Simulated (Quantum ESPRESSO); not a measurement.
# The valence band of TiS2 as photoemission sees it, part 8 of 22

Wanted: projected DOS of TiS2, weighted into photoemission and X-ray emission spectra, at several levels of theory.

Quantum ESPRESSO 7.5; DFT, PBE, plane waves, ultrasoft GBRV pseudopotentials, scalar-relativistic (the session's first sound run).

So far. Step 5 (The base run: bands): Of the bands kept, 3 cross the Fermi level on this path. Step 6 (With a Hubbard U: self-consistent run): At this level the gap is 0.53 eV on the k-mesh of the self-consistent run, which can miss the band edges.

The database entry behind the starting cell is an old determination (1949), so it need not match the best structure at ambient conditions.

### 9. With a Hubbard U: bands

Level of this step: DFT, PBE+U, plane waves, ultrasoft GBRV pseudopotentials, scalar-relativistic (Quantum ESPRESSO).

The bands are solved at chosen points on the fixed potential.

The input, bands.in:

```
&control
  calculation = 'bands'
  prefix = 'pes'
  outdir = './tmp'
  pseudo_dir = './pp'
  verbosity = 'high'
/
&system
  ibrav = 0
  nat = 3
  ntyp = 2
  ecutwfc = 40.0
  ecutrho = 200.0
  occupations = 'smearing'
  nbnd = 22
  smearing = 'fd'
  degauss = 0.00147
/
&electrons
  conv_thr = 1.8e-08
  mixing_beta = 0.5
  electron_maxstep = 120
  diago_full_acc = .true.
/
ATOMIC_SPECIES
Ti 47.8670 ti_pbe_v1.4.uspp.F.UPF
S 32.0600 s_pbe_v1.4.uspp.F.UPF
CELL_PARAMETERS angstrom
 3.412000000 0.000000000 0.000000000
 -1.706000000 2.954878678 0.000000000
 0.000000000 0.000000000 5.695000000
ATOMIC_POSITIONS crystal
Ti 0.000000000 0.000000000 0.000000000
S 0.666666667 0.333333333 0.750000000
S 0.333333333 0.666666667 0.250000000
K_POINTS crystal
93
 0.00000000 0.00000000 0.00000000 1
 0.05000000 0.00000000 0.00000000 1
 0.10000000 0.00000000 0.00000000 1
 0.15000000 0.00000000 0.00000000 1
 0.20000000 0.00000000 0.00000000 1
 0.25000000 0.00000000 0.00000000 1
 ! [... 85 more points ...]
 0.33333300 0.33333300 0.05000000 1
 0.33333300 0.33333300 0.00000000 1
HUBBARD (ortho-atomic)
U Ti-3d 4
```

Launch:

```console
$ OMP_NUM_THREADS=1 mpirun -n 4 pw.x -nk 4 -in bands.in > bands.out
```

What it wrote:

```text
[banner, memory and clock lines left out]
Program PWSCF v.7.5 starts

          URL

     Atomic positions and unit cell read from directory:
     ./tmp/pes.save/

     Message from routine setup:
     using ibrav=0 with symmetry is DISCOURAGED, use correct ibrav instead

     G-vector sticks info

     bravais-lattice index     =            0
     lattice parameter (alat)  =       6.4477  a.u.
     unit-cell volume          =     387.4708 (a.u.)^3
     number of atoms/cell      =            3
     number of atomic types    =            2
     number of electrons       =        24.00
     number of Kohn-Sham states=           22
     kinetic-energy cutoff     =      40.0000  Ry
     charge density cutoff     =     200.0000  Ry
     Exchange-correlation=  SLA  PW   PBX  PBC
                           (   1   4   3   4   0   0   0)
     Hubbard projectors: ortho-atomic
     Hubbard parameters of DFT+U (Dudarev formulation) in eV:
     U(Ti-3d) =  4.0000

     Internal variables: lda_plus_u =T, lda_plus_u_kind = 0

     Internal variables: orbital_resolved =F, hub_pot_fix =F, apply_U = F

     celldm(1)=   6.447746  celldm(2)=   0.000000  celldm(3)=   0.000000
     celldm(4)=   0.000000  celldm(5)=   0.000000  celldm(6)=   0.000000

     crystal axes: (cart. coord. in units of alat)
               a(1) = (   1.000000   0.000000   0.000000 )
               a(2) = (  -0.500000   0.866025   0.000000 )
               a(3) = (   0.000000   0.000000   1.669109 )

     reciprocal axes: (cart. coord. in units 2 pi/alat)
               b(1) = (  1.000000  0.577350 -0.000000 )
               b(2) = (  0.000000  1.154701  0.000000 )
               b(3) = (  0.000000 -0.000000  0.599122 )

     PseudoPot. # 1 for Ti read from file:
     ./pp/ti_pbe_v1.4.uspp.F.UPF
     Pseudo is Ultrasoft + core correction, Zval = 12.0
     Generated by new atomic code, or converted to UPF format
     Using radial grid of  851 points,  6 beta functions with:
                l(1) =   0
                l(2) =   0
                l(3) =   1
                l(4) =   1
                l(5) =   2
                l(6) =   2
     Q(r) pseudized with  6 coefficients,  rinner =    1.000   1.000   1.000
                                                       1.000   1.000

     PseudoPot. # 2 for S  read from file:
     ./pp/s_pbe_v1.4.uspp.F.UPF
     Pseudo is Ultrasoft + core correction, Zval =  6.0
     Generated by new atomic code, or converted to UPF format
     Using radial grid of  907 points,  6 beta functions with:
                l(1) =   0
                l(2) =   0
                l(3) =   1
                l(4) =   1
                l(5) =   2
                l(6) =   2
     Q(r) pseudized with  8 coefficients,  rinner =    1.300   1.300   1.300
                                                       1.300   1.300

     atomic species   valence    mass     pseudopotential
     Ti               12.00    47.86700     Ti( 1.00)
     S                 6.00    32.06000     S ( 1.00)

     12 Sym. Ops., with inversion, found

                                    s                        frac. trans.

      isym =  1     identity

 cryst.   s( 1) = (     1          0          0      )
                  (     0          1          0      )
                  (     0          0          1      )

 cart.    s( 1) = (  1.0000000  0.0000000  0.0000000 )
                  (  0.0000000  1.0000000  0.0000000 )
                  (  0.0000000  0.0000000  1.0000000 )

      isym =  2     180 deg rotation - cart. axis [1,0,0]

 cryst.   s( 2) = (     1          0          0      )
                  (    -1         -1          0      )
                  (     0          0         -1      )

 cart.    s( 2) = (  1.0000000  0.0000000  0.0000000 )
                  (  0.0000000 -1.0000000  0.0000000 )
                  (  0.0000000  0.0000000 -1.0000000 )

      isym =  3     120 deg rotation - cryst. axis [0,0,1]

 cryst.   s( 3) = (     0          1          0      )
                  (    -1         -1          0      )
                  (     0          0          1      )

 cart.    s( 3) = ( -0.5000000 -0.8660254  0.0000000 )
                  (  0.8660254 -0.5000000  0.0000000 )
                  (  0.0000000  0.0000000  1.0000000 )

      isym =  4     120 deg rotation - cryst. axis [0,0,-1]

 cryst.   s( 4) = (    -1         -1          0      )
                  (     1          0          0      )
                  (     0          0          1      )

 cart.    s( 4) = ( -0.5000000  0.8660254  0.0000000 )
                  ( -0.8660254 -0.5000000  0.0000000 )
                  (  0.0000000  0.0000000  1.0000000 )

      isym =  5     180 deg rotation - cryst. axis [0,1,0]

 cryst.   s( 5) = (    -1         -1          0      )
[...]
cart.    s( 5) = ( -0.5000000 -0.8660254  0.0000000 )
[...]
isym =  6     180 deg rotation - cryst. axis [1,1,0]

 cryst.   s( 6) = (     0          1          0      )
[...]
cart.    s( 6) = ( -0.5000000  0.8660254  0.0000000 )
[...]
isym =  7     inversion

 cryst.   s( 7) = (    -1          0          0      )
[...]
cart.    s( 7) = ( -1.0000000  0.0000000  0.0000000 )
[...]
isym =  8     inv. 180 deg rotation - cart. axis [1,0,0]

 cryst.   s( 8) = (    -1          0          0      )
[...]
cart.    s( 8) = ( -1.0000000  0.0000000  0.0000000 )
[...]
isym =  9     inv. 120 deg rotation - cryst. axis [0,0,1]

 cryst.   s( 9) = (     0         -1          0      )
[...]
cart.    s( 9) = (  0.5000000  0.8660254  0.0000000 )
[...]
isym = 10     inv. 120 deg rotation - cryst. axis [0,0,-1]

 cryst.   s(10) = (     1          1          0      )
[...]
cart.    s(10) = (  0.5000000 -0.8660254  0.0000000 )
[...]
isym = 11     inv. 180 deg rotation - cryst. axis [0,1,0]

 cryst.   s(11) = (     1          1          0      )
                  (     0         -1          0      )
                  (     0          0          1      )

 cart.    s(11) = (  0.5000000  0.8660254  0.0000000 )
                  (  0.8660254 -0.5000000  0.0000000 )
                  (  0.0000000  0.0000000  1.0000000 )

      isym = 12     inv. 180 deg rotation - cryst. axis [1,1,0]

 cryst.   s(12) = (     0         -1          0      )
                  (    -1          0          0      )
                  (     0          0          1      )

 cart.    s(12) = (  0.5000000 -0.8660254  0.0000000 )
                  ( -0.8660254 -0.5000000  0.0000000 )
[...]
Dynamical RAM for           G-vectors:       1.16 MB

     Dynamical RAM for          h,s,v(r/c):       0.09 MB

     Dynamical RAM for          <psi|beta>:       0.02 MB

     Dynamical RAM for                 psi:       1.11 MB

     Dynamical RAM for                hpsi:       1.11 MB

     Dynamical RAM for                spsi:       1.11 MB

     Dynamical RAM for      wfcinit/wfcrot:       1.12 MB

     Dynamical RAM for           addusdens:      13.53 MB

     Check: negative core charge=   -0.000003

     The potential is recalculated from file :
     ./tmp/pes.save/charge-density

     negative rho (up, down):  1.726E-03 0.000E+00

     HUBBARD ENERGY =    0.2244  (Ry)

     STARTING HUBBARD OCCUPATIONS:

     =================== HUBBARD OCCUPATIONS ===================
     ------------------------ ATOM    1 ------------------------
     Tr[ns(  1)] =   2.13232
     eigenvalues:
       0.103  0.118  0.118  0.363  0.363
     eigenvectors (columns):
       1.000 -0.000 -0.000  0.000 -0.000
      -0.000 -0.470 -0.313  0.357  0.744
       0.000  0.313 -0.470 -0.744  0.357
       0.000 -0.458  0.686 -0.509  0.244
       0.000  0.686  0.458  0.244  0.509
     occupation matrix ns (before diag.):
       0.103 -0.000 -0.000 -0.000 -0.000
      -0.000  0.285 -0.000  0.000  0.114
      -0.000 -0.000  0.285  0.114 -0.000
      -0.000  0.000  0.114  0.196  0.000
      -0.000  0.114 -0.000  0.000  0.196

     Number of occupied Hubbard levels =    2.1323

     Atomic wfc used for Hubbard projectors are orthogonalized

     Starting wfcs are   18 randomized atomic wfcs +    4 random wfcs

     Band Structure Calculation
     Davidson diagonalization with overlap

     Computing kpt #:     1  of    24 on this pool

     Computing kpt #:     2  of    24 on this pool

     Computing kpt #:     3  of    24 on this pool

     Computing kpt #:     4  of    24 on this pool

     Computing kpt #:     5  of    24 on this pool

     Computing kpt #:     6  of    24 on this pool

     Computing kpt #:     7  of    24 on this pool

     Computing kpt #:     8  of    24 on this pool

     Computing kpt #:     9  of    24 on this pool

     Computing kpt #:    10  of    24 on this pool

     Computing kpt #:    11  of    24 on this pool

     Computing kpt #:    12  of    24 on this pool

     Computing kpt #:    13  of    24 on this pool

     Computing kpt #:    14  of    24 on this pool

     Computing kpt #:    15  of    24 on this pool

     Computing kpt #:    16  of    24 on this pool

     Computing kpt #:    17  of    24 on this pool

     Computing kpt #:    18  of    24 on this pool

     Computing kpt #:    19  of    24 on this pool

     Computing kpt #:    20  of    24 on this pool

     Computing kpt #:    21  of    24 on this pool

     Computing kpt #:    22  of    24 on this pool

     Computing kpt #:    23  of    24 on this pool

     Computing kpt #:    24  of    24 on this pool

     ethr =  7.50E-11,  avg # of iterations = 48.3

     End of band structure calculation

          k = 0.0000 0.0000 0.0000 (  1677 PWs)   bands (ev):

   -50.7554 -26.9323 -26.8963 -26.8963  -5.8458  -4.1219   2.6807   5.1357
     5.1357   7.9349   8.0119   8.0119   9.0042   9.0042   9.5273  11.2903
    11.2903  13.8777  14.7246  17.3633  17.3633  19.1009

          k = 0.0500 0.0289 0.0000 (  1675 PWs)   bands (ev):

   -50.7551 -26.9317 -26.8992 -26.8969  -5.8158  -4.1147   2.7166   5.0806
     5.1431   7.7541   7.8847   7.9416   9.0743   9.1278   9.5605  11.2060
    11.2680  14.0705  14.8595  17.2905  17.4706  19.1208

          k = 0.1000 0.0577 0.0000 (  1683 PWs)   bands (ev):

   -50.7543 -26.9301 -26.9077 -26.8989  -5.7271  -4.0939   2.8230   4.9339
     5.1639   7.1766   7.6166   7.9260   9.1313   9.3803   9.6633  11.0463
    11.2145  14.5340  15.2249  17.1252  17.7779  19.1481

          k = 0.1500 0.0866 0.0000 (  1671 PWs)   bands (ev):

   -50.7531 -26.9276 -26.9209 -26.9019  -5.5836  -4.0620   2.9962   4.7357
     5.1938   6.4722   7.3223   7.8143   9.1113   9.6332   9.8065  10.9534
    11.1647  15.0377  15.7073  17.0139  18.2356  18.6205

          k = 0.2000 0.1155 0.0000 (  1669 PWs)   bands (ev):

   -50.7515 -26.9377 -26.9243 -26.9058  -5.3923  -4.0229   3.2293   4.5224
     5.2268   5.7361   7.0462   7.5665   9.0483   9.8243   9.9619  10.9825
    11.1597  15.3192  16.1051  17.1733  17.7383  18.4703

          k = 0.2500 0.1443 0.0000 (  1661 PWs)   bands (ev):

   -50.7498 -26.9560 -26.9208 -26.9100  -5.1633  -3.9822   3.5097   4.3082
     5.0418   5.2553   6.8076   7.2069   8.9682   9.9309  10.1188  11.0966
    11.2204  15.2880  16.1811  16.9320  17.7486  18.3509

          k = 0.3000 0.1732 0.0000 (  1655 PWs)   bands (ev):

   -50.7481 -26.9743 -26.9172 -26.9142  -4.9108  -3.9469   3.7856   4.0666
     4.5134   5.2733   6.6166   6.7893   8.8870   9.9711  10.2638  11.2228
    11.3283  15.1187  15.8820  16.4512  18.0874  18.3780

          k = 0.3500 0.2021 0.0000 (  1651 PWs)   bands (ev):

   -50.7465 -26.9908 -26.9181 -26.9140  -4.6532  -3.9256   3.5338   4.2206
     4.2780   5.2783   6.3611   6.4765   8.8149   9.9795  10.3766  11.3074
    11.4460  14.9463  15.4606  16.1946  17.7092  18.4198

          k = 0.4000 0.2309 0.0000 (  1640 PWs)   bands (ev):

[...]
11.5446  14.7899  15.1771  16.0430  17.4147  18.3463

          k = 0.4500 0.2598 0.0000 (  1634 PWs)   bands (ev):

[...]
11.6083  14.6366  15.0861  15.9637  17.2286  18.2229

          k = 0.5000 0.2887 0.0000 (  1638 PWs)   bands (ev):

[...]
11.6302  14.5715  15.0752  15.9399  17.1649  18.1664

          k = 0.4833 0.3175 0.0000 (  1626 PWs)   bands (ev):

[...]
11.5859  14.6494  15.0968  15.9105  17.1965  18.1841

          k = 0.4667 0.3464 0.0000 (  1638 PWs)   bands (ev):

[...]
11.4693  14.8653  15.1370  15.8651  17.2742  18.2369

          k = 0.4500 0.3753 0.0000 (  1642 PWs)   bands (ev):

[...]
11.3152  15.1226  15.1794  15.9103  17.3669  18.3242

          k = 0.4333 0.4041 0.0000 (  1644 PWs)   bands (ev):

[...]
11.2296  15.0161  15.5503  16.1080  17.4526  18.4448

          k = 0.4167 0.4330 0.0000 (  1644 PWs)   bands (ev):

[...]
11.1473  14.8654  15.9420  16.4189  17.5220  18.5954

[...]
k = 0.3333 0.5773 0.2097 (  1650 PWs)   bands (ev):

[...]
11.1747  15.6928  15.8424  15.8424  17.8457  18.9880

          k = 0.3333 0.5773 0.1797 (  1644 PWs)   bands (ev):

[...]
11.0908  15.3871  16.0594  16.0594  18.0451  18.9664

          k = 0.3333 0.5773 0.1498 (  1653 PWs)   bands (ev):

[...]
10.9996  15.1099  16.3085  16.3085  18.1943  18.9402

          k = 0.3333 0.5773 0.1198 (  1650 PWs)   bands (ev):

[...]
10.9086  14.8709  16.5711  16.5711  18.3020  18.9104

          k = 0.3333 0.5773 0.0899 (  1665 PWs)   bands (ev):

   -50.7428 -26.9784 -26.9784 -26.9066  -3.9090  -3.9090   3.6866   3.8166
     3.8166   5.4197   5.4197   5.4386   9.7753  10.1288  10.1288  10.8246
    10.8246  14.6773  16.8251  16.8251  18.3779  18.8781

          k = 0.3333 0.5773 0.0599 (  1650 PWs)   bands (ev):

   -50.7428 -26.9784 -26.9784 -26.9066  -3.9095  -3.9095   3.6512   3.8527
     3.8527   5.3734   5.3734   5.5011   9.7720  10.1601  10.1601  10.7548
    10.7548  14.5347  17.0435  17.0435  18.4287  18.8463

          k = 0.3333 0.5773 0.0300 (  1662 PWs)   bands (ev):

   -50.7428 -26.9784 -26.9784 -26.9066  -3.9098  -3.9098   3.6296   3.8771
     3.8771   5.3425   5.3425   5.5404   9.7697  10.1838  10.1838  10.7071
    10.7071  14.4474  17.1947  17.1947  18.4581  18.8211

          k = 0.3333 0.5773 0.0000 (  1668 PWs)   bands (ev):

   -50.7428 -26.9784 -26.9784 -26.9066  -3.9099  -3.9099   3.6223   3.8857
     3.8857   5.3317   5.3317   5.5538   9.7689  10.1929  10.1929  10.6899
    10.6899  14.4180  17.2493  17.2493  18.4677  18.8111

     XML data file, pseudopotentials, collected wavefunctions

                                        0.00s GPU  (    1291 calls)

     Hubbard U routines
```

The job ended after 9.2 s (4 MPI ranks of Intel Xeon Platinum 8488C (Sapphire Rapids), shared host).

Numbers from this step:

```yaml
gap_on_the_path: 0.5252 eV
least_direct_gap_on_the_path: 0.9924 eV
valence_top_on_path: 0 eV
```

Electronic bands along the path, in eV, zero at the valence-band maximum; v1 is the highest filled band, c1 the lowest empty one:

| point | v4 | v3 | v2 | v1 | c1 | c2 | c3 | c4 |
| --- | --- | --- | --- | --- | --- | --- | --- | --- |
| Γ | -2.88 | -0.08 | 0.00 | 0.00 | 0.99 | 0.99 | 1.51 | 3.28 |
| halfway | -2.97 | -2.76 | -1.20 | -0.81 | 0.96 | 1.92 | 2.11 | 3.08 |
| M | -2.83 | -2.75 | -2.72 | -1.69 | 0.70 | 1.97 | 2.43 | 3.36 |
| halfway | -2.98 | -2.92 | -2.68 | -2.35 | 1.40 | 1.93 | 2.33 | 3.00 |
| K | -4.13 | -2.68 | -2.68 | -2.46 | 1.76 | 2.18 | 2.18 | 2.68 |
| halfway | -3.38 | -2.72 | -2.04 | -0.90 | 1.31 | 1.91 | 2.26 | 2.55 |
| Γ | -2.88 | -0.08 | 0.00 | 0.00 | 0.99 | 0.99 | 1.51 | 3.28 |
| halfway | -2.86 | -1.16 | -0.09 | -0.09 | 0.99 | 0.99 | 1.85 | 3.41 |
| A | -2.84 | -2.49 | -0.17 | -0.17 | 0.99 | 0.99 | 2.00 | 3.55 |
| halfway | -2.78 | -2.54 | -1.39 | -1.15 | 0.95 | 1.99 | 2.22 | 2.78 |
| L | -2.92 | -2.83 | -1.38 | -1.34 | 0.53 | 1.93 | 2.39 | 3.20 |
| halfway | -3.05 | -2.96 | -2.28 | -1.73 | 1.15 | 2.03 | 2.24 | 2.92 |
| H | -3.96 | -3.13 | -2.31 | -2.31 | 1.78 | 1.98 | 1.98 | 3.29 |
| halfway | -2.77 | -2.36 | -2.03 | -1.39 | 1.46 | 1.64 | 2.30 | 2.78 |
| A | -2.84 | -2.49 | -0.17 | -0.17 | 0.99 | 0.99 | 2.00 | 3.55 |
| jump to L | -2.92 | -2.83 | -1.38 | -1.34 | 0.53 | 1.93 | 2.39 | 3.20 |
| halfway | -2.92 | -2.84 | -1.90 | -1.53 | 0.64 | 1.95 | 2.41 | 3.40 |
| M | -2.83 | -2.75 | -2.72 | -1.69 | 0.70 | 1.97 | 2.43 | 3.36 |
| jump to H | -3.96 | -3.13 | -2.31 | -2.31 | 1.78 | 1.98 | 1.98 | 3.29 |
| halfway | -4.22 | -2.75 | -2.48 | -2.48 | 1.77 | 2.05 | 2.05 | 2.99 |
| K | -4.13 | -2.68 | -2.68 | -2.46 | 1.76 | 2.18 | 2.18 | 2.68 |

At this level the gap is 0.53 eV on the path.

The path shows an indirect gap of 0.53 eV (valence top at Γ, conduction bottom at L). The least direct gap is 0.99 eV.

(Continued in part 9 of 22.)

[Logs are printed without paths, hosts, clocks, repeated set-up lines and the standing remarks that a program may print on its own settings, such as how far it seeks lower states.]

[Hosts, paths, dates, database ids (printed as entryN), source tags and the programs' standing remarks are cut or masked in the printed files.]

[Maps of the electrostatic potential energy from the unnamed code leave out the sawtooth potential of an applied field or a dipole correction, so their vacuum need not be flat; work functions include it.]

[Peak lists hold at most the 14 tallest peaks of each spectrum; further lines can be left out.]
